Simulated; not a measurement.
# V_O-H (+1) in a 24-atom cell of LuVO4 (I4_1/amd), part 2 of 2

Wanted: the geometry of V_O-H at charge +1 in LuVO4 (I4_1/amd), and the states that it brings. We take a cell of 24 host atoms with 1 O taken out and 1 H put in.

Plane-wave PAW DFT, r2SCAN; relaxation and single points of a defect supercell at fixed charge in a uniform background.

So far. Step 2 (Geometry, r2SCAN): Neighbours of the added atoms: H24: V7 1.67, Lu4 2.35, Lu1 2.51 Å.

## (3) Single point on the relaxed structure

Level of this step: plane-wave PAW DFT, r2SCAN; single point of a charged defect supercell on the structure relaxed with r2SCAN; PAW set soft_1.

The relaxed structure is kept and the sampling changed to a 2×2×2 shifted mesh. This run also reports how far each state near the gap is spread.

The sampling is now a 2×2×2 shifted mesh.

The input, qp1.point/input.yaml:

```yaml
crystal:
  checkpoint: "../qp1.relax.run"
  host: checkpoint
total_charge: 1
basis:
  ecutwfc: 500
  xc_grid: 2
hamiltonian:
  xc: r2scan
  pseudopotentials: { kind: paw, paw: { folder: soft_1 } }
kpoints:
  mp_grid: { grid: [2, 2, 2], shift: [0.5, 0.5, 0.5] }
scf:
  occupations: { method: fermi_dirac, width: 0.01 }
  max_iter: 100
output:
  forces: true
  eigenvalues: true
  charged_corrections:
    epsilon: [4.18, 4.18, 5.02]
    static_epsilon: [10.08, 10.08, 17.57]
    defect_position: [0.813122, 0.5, 0.574667]
  eigenstates: { localisation: true }
  populations: true
  band_densities: [{ bands: [v1, v1] }, { bands: [c1, c1] }]
  write_density: true
  write_potential: true
  volumetric_format: npy
  elf: true
checkpoint:
  read: "../qp1.relax.run"
  write: "../qp1.point.run"
  compress: false
  write_wavefunctions: false
  write_every: 100000
```

The run is started by

```sh
$ dft run input.yaml --threads 8 --pin off --max-ram 15073MiB --backend cpu --events-out ev --progress --plain --runs-dir out
```

Numbers of over 12 decimals in the logs are rounded to 6 here.

The program printed:

```text
[...]
crystal.checkpoint: the structure is that of <dir>, a `relax` run, at its step 8: its result, under r2scan at a charge of 1 e; 24 atoms read, 0 with a starting moment; crystal.structure_sha256 for this input is
Lu: projections on atomic orbitals take those of the free atom [Kr 4d10] 4f14 5s2 5p6 5d1 6s2, of charge +0.00 (hamiltonian.pseudopotentials.projection_atoms); the dataset's partial waves leave at most 4.6e-5 of an orbital's norm unspanned inside its sphere
[...]
Crystal: 24 atoms, lattice volume = 305.843 Å³
Basis set: ecut = 500 eV, 7771 PW (Γ), exchange–correlation on 108×108×96 points (8 copies of the dense FFT grid, shifted against one another)
Bands: 146, of which v1, the nominal top of the filled ones, is band 121 counted from 1 (120 counted from 0)
Symmetry: 1 space group operations
[...]
k-points: 4 of 8 (time reversal used)
[...]
Stability of the state it starts from, as read at its close in the unpolarized treatment: not read negative (Ritz values of 1 − χ₀K, real part plus size of imaginary part, from 0.90 to 0.98, by its mixing steps under no symmetry)
[...]
SCF iter   8: F=-79234.574225 eV  HF=-79234.574225 eV  |F-HF|=2.31e-8  |Δ(HF+E_count)|=   4.99e-9  Δρ=3.08e-6  dr2=3.29e-8  dr2_τ=2.28e-9  ethr=4.13e-11  ⟨swp⟩=9.0  Hψ=4472  notcnv=0
SCF 1 converged in 8 iterations: F = -79234.574225 eV  dr2 = 3.29e-8
[...]
SCF converged after 8 iterations
Free energy (F): -79234.574225 eV
[...]
Internal energy: -79234.574225 eV  (E = F + TS)
E sigma→0 (E₀):  -79234.574225 eV
Fermi energy:    8.854814 eV
[...]
--- Forces (eV/Å), atoms counted from 1 ---
  atom   1  Lu    -0.00258691     0.01622913    -0.01054390
  atom   2  Lu    -0.01594042     0.01661431     0.00173693
  [... 1 atom left out ...]
  atom   4  Lu     0.03722396    -0.01723589    -0.00925063
  [... 2 atoms left out ...]
  atom   7  V      0.03297943     0.09075277     0.00137785
  [... 1 atom left out ...]
  atom   9  O     -0.02435752    -0.00820891    -0.00161435
  [... 2 atoms left out ...]
  atom  12  O     -0.00596065     0.01347188     0.03629079
  [... 1 atom left out ...]
  atom  14  O     -0.01684065     0.01176365    -0.04341050
  [... 1 atom left out ...]
  atom  16  O      0.00190488    -0.04267631    -0.02427302
  [... 4 atoms left out ...]
  atom  21  O     -0.03598467    -0.00166322     0.01096383
  atom  22  O      0.00802688    -0.05311730     0.02407319
  [... 1 atom left out ...]
  atom  24  H     -0.01991939    -0.00878574    -0.00677104
  max |Σ_I F_I| component: 9.83e-4 eV/Å
[...]
F Makov-Payne    = n/a  (the rows are of the electrons' constant alone; dft place-levels tells what screens the charge)
[...]
--- Band table (eV) ---
[...]
[... further k-points left out ...]
--- Löwdin populations: 24 sites ---
  site symbol       q [e]
     0     Lu     23.8455
     1     Lu     23.8184
  [... 1 atom left out ...]
     3     Lu     23.8071
  [... 2 atoms left out ...]
     6      V     11.5007
  [... 1 atom left out ...]
     8      O      6.5572
  [... 2 atoms left out ...]
    11      O      6.6124
  [... 1 atom left out ...]
    13      O      6.6111
  [... 1 atom left out ...]
    15      O      6.5401
  [... 4 atoms left out ...]
    20      O      6.6303
    21      O      6.5402
  [... 1 atom left out ...]
    23      H      1.2457
  spilling = 0.002581 (of n_electrons = 242.000000)
--- Band densities, each state counted as filled ---
  window                                       electrons  max residual (eV)  cut levels
  bands: [v1, v1]                               2.000000             1.5e-9           0
  bands: [c1, c1]                               2.000000             1.6e-4           0
```

Wall time 11 s (8 threads of Arm Neoverse V1, shared host); peak memory 1.4 GiB.

Under r2SCAN at a 2×2×2 shifted mesh the largest force component on this structure is 0.09 eV/Å.

From eigenstates.tsv, first k-point; energies on the run's zero. The participation number counts the atoms that a state is spread over, of 24; bands count from 0.

```
spin  band  energy (eV)  occupation  participation  largest share on  share
both   115        6.872        2.00           13.0               O11   0.14
both   116        6.967        2.00           15.0               O21   0.10
both   117        7.079        2.00           11.6               O23   0.18
both   118        7.114        2.00           12.1               O17   0.14
both   119        7.199        2.00            9.8               O20   0.15
both   120        7.320        2.00           10.6               O10   0.14
both   121       10.408        0.00            2.4                V7   0.62
both   122       10.454        0.00            2.4                V7   0.63
both   123       11.097        0.00            5.1                V7   0.34
both   124       11.228        0.00            4.0                V6   0.47
both   125       11.409        0.00            4.4                V6   0.44
```

Under r2SCAN at the first k-point of a 2×2×2 shifted mesh, the highest filled state is spread over 11 of 24 atoms, and the lowest empty one, 3.09 eV above it, is spread over 2 of 24 atoms.

Valence electrons by atom (Löwdin), nearest atoms first, with the excess over far atoms of the same element, which can also hold differences between inequivalent host sites (the log counts sites from 0):

```
atom  distance from the centre (Å)  electrons  excess
 H24                          0.04      1.246       -
  V7                          1.71     11.501   0.075
 Lu4                          2.32     23.807  -0.009
 Lu1                          2.50     23.845   0.029
 O21                          2.53      6.630   0.014
  O9                          2.55      6.557  -0.059
 O22                          2.81      6.540  -0.076
 O16                          2.81      6.540  -0.076
```

Smooth density of the highest filled band in the ac plane at fractional y = 0.500, through the centre, with atoms of Lu and V and O and H within 0.45 Å of it.

Ten steps, logarithmic in the rise over the least value, from '0' (0.00 × 1e-2 Å⁻³) to '9' (6.06 × 1e-2 Å⁻³), each cell a mean:
```
00000000022200000000
00000000000000000000
11100000000000000000
32100000000000000012
31011000000000000023
10122100000000000111
00255200132100001100
01365200477410000000
00122100488510000000
00000000145200000000
00000000000001100000
53100122100024420014
86200354200137841037
75101586100139931026
10001475100036731000
00001343101024421000
00000111022102210000
```
Columns run along a (7.0 Å), rows up along c (6.2 Å). Atoms in or near the plane, at fractional coordinates: Lu at (0.01, 0.24), Lu at (0.49, 0.50), V at (0.51, 0.00), V at (0.00, 0.75), O at (0.18, 0.57), O at (0.32, 0.17), O at (0.69, 0.19), H at (0.82, 0.58).

Smooth density of the lowest empty band in the ac plane at fractional y = 0.500, through the centre, with atoms of Lu and V and O and H within 0.45 Å of it.

Ten steps, logarithmic in the rise over the least value, from '0' (0.0 Å⁻³) to '9' (1.7 Å⁻³), each cell a mean:
```
10000000012100000001
64000000001000011105
96210000000000012338
98630000000000023579
98621100000000013578
95135321000000011238
63157421000000000036
31465210000000000123
01464000001000000111
01232000000100000111
01121000000000000011
00110000000000000000
10000010000001100001
11000011000001100012
01000010001000100011
00000000001000000000
00000000112110000000
```
Columns run along a (7.0 Å), rows up along c (6.2 Å). Atoms in or near the plane, at fractional coordinates: Lu at (0.01, 0.24), Lu at (0.49, 0.50), V at (0.51, 0.00), V at (0.00, 0.75), O at (0.18, 0.57), O at (0.32, 0.17), O at (0.69, 0.19), H at (0.82, 0.58).

ELF in the ac plane at fractional y = 0.500, through the centre, with atoms of Lu and V and O and H within 0.45 Å of it. It is the smooth field of the valence electrons, not physical close to the nuclei.

Ten even steps from '_' (0.21 × 1e-1) to '@' (9.98 × 1e-1), each cell a mean:
```
__________....__--######==______________
..______________..------..____________..
++==..______________________________--++
####--..::..__________________..__..++##
**++--==**==..______________::**++::==**
++--++######--__..::::..____++@@@@##====
..==##++**%%--..++####**::__**@@@@@@**..
::**##==**%%----%%%%%%%%++__++@@@@@@%%::
..++####%%##..==%%####%%++....##@@%%++..
....--++++::__::##%%%%##--____..::..____
**==..______....::++++--..::--::____::++
%%%%++....++**++::____..++####**::..**%%
##%%**..==######**::__==####**%%==::##%%
##%%++..**##==**##--__==##++==%%++::**%%
##**--..####++**++::::::******%%++..==##
::..__..**####**--==**==--**##**--____::
________::++++::--******--..==--________
```
Columns run along a (7.0 Å), rows up along c (6.2 Å). Atoms in or near the plane, at fractional coordinates: Lu at (0.01, 0.24), Lu at (0.49, 0.50), V at (0.51, 0.00), V at (0.00, 0.75), O at (0.18, 0.57), O at (0.32, 0.17), O at (0.69, 0.19), H at (0.82, 0.58).

## (4) A series in k-mesh

The input, qp1.s0/input.yaml:

```yaml
crystal:
  checkpoint: "../qp1.relax.run"
  host: checkpoint
total_charge: 1
basis:
  ecutwfc: 500
  xc_grid: 2
hamiltonian:
  xc: r2scan
  pseudopotentials: { kind: paw, paw: { folder: soft_1 } }
kpoints:
  mp_grid: { grid: [1, 1, 1] }
scf:
  occupations: { method: fermi_dirac, width: 0.01 }
  max_iter: 100
output:
  forces: true
  eigenvalues: true
  charged_corrections:
    epsilon: [4.18, 4.18, 5.02]
    static_epsilon: [10.08, 10.08, 17.57]
    defect_position: [0.813122, 0.5, 0.574667]
checkpoint:
  read: "../qp1.relax.run"
  write: "../qp1.s0.run"
  compress: false
  write_wavefunctions: false
  write_every: 100000
```

Single points on the same structure, on Arm Neoverse V1, shared host:

```
          setting  threads  energy less the last (eV)  largest force (eV/Å)  SCF cycles   time  peak memory (GiB)
      1x1x1 Gamma        8                     0.2576                 0.476          11  3.2 s               0.63
1x1x1 zone corner        8                    -0.3010                 0.552          11  3.1 s               0.75
      2x2x2 Gamma        8                     0.0040                 0.091           8  9.1 s                2.3
    2x2x2 shifted        8                    -0.0038                 0.091           8  9.8 s                1.4
      3x3x3 Gamma        8                     0.0000                 0.091           8   29 s                2.6
```

From the caveats of place-levels on the r2SCAN run of this state at a 2×2×2 shifted mesh, each cut to its opening words:

- charge +1: its alignment with the host at atomic sites is doubtful: the mean over the far sites moves by +0.1190 eV from their farther parts to their nearer, more than [...]
- charge +1: the far atoms show a dipole or second moment of the defect's charge, for which the correction takes or leaves out 1.078 eV: further moments aren't read, and [...]
- charge +1: its displacements don't fall off away from the defect: farther atoms stand 0.018 Å off the host's places

## (5) Outcome

```yaml
charge: +1
total_moment: none, the run has no spin polarisation
energy_gained_in_the_first_finished_relaxation_of_this_state_as_set_up: 0.63 eV, from the start as set up
largest_displacement_from_the_places_given_at_the_start: 0.11 Å
atoms_nearest_to_the_centre: H 0.04, V 1.71, Lu 2.32, Lu 2.50, O 2.53, O 2.55 Å
correction_by_place_levels_image_charge_and_alignment_r2scan: 0.05 eV
highest_filled_state_at_the_first_k_point: spread over 11 of 24 atoms
lowest_empty_state_at_the_first_k_point: 3.09 eV above it, spread over 2 of 24 atoms
```

At charge +1 the cell relaxes by 0.63 eV from its start (a figure that depends in part on that start) in its first finished relaxation; after the last one (r2SCAN) atoms stand up to 0.11 Å from the places given at the start; at the first k-point the highest filled state is spread over 11 of 24 atoms and the lowest empty one lies 3.09 eV above it. place-levels (r2SCAN) holds charge +1 at 0 μB, and puts (+2/+1) at -0.01 eV (with band filling) and (+1/0) at 2.70 eV above the valence top, with a gap of 3.34 eV. The energy fell by 0.629 eV from the randomly displaced start; against the sites as typed, O21 ends farthest off, by 0.11 Å, once the mean shift is taken out. Against a neutral run at the same places, place-levels reads the difference in charge as narrow (1.07 Å where it is widest against the cell, wide from 1.08 Å); the carrier so read can be that of either run. Keep in mind: the images are only 6.2 Å apart; r2SCAN makes the gap too small and tends to spread out bound carriers; spin–orbit coupling, which can matter with heavy atoms, is left out.

[Logs are printed without paths, hosts, clocks, repeated set-up lines and the standing remarks that a program may print on its own settings, such as how far it seeks lower states.]

[Hosts, paths, dates, database ids (printed as entryN), source tags and the programs' standing remarks are cut or masked in the printed files.]

[A defect's name tells the site on which it was built; relaxed atoms can leave that site.]

[For some hosts the program warned that the k-mesh of the response run may be too coarse for force constants and the static dielectric constant; such warnings are not shown here.]
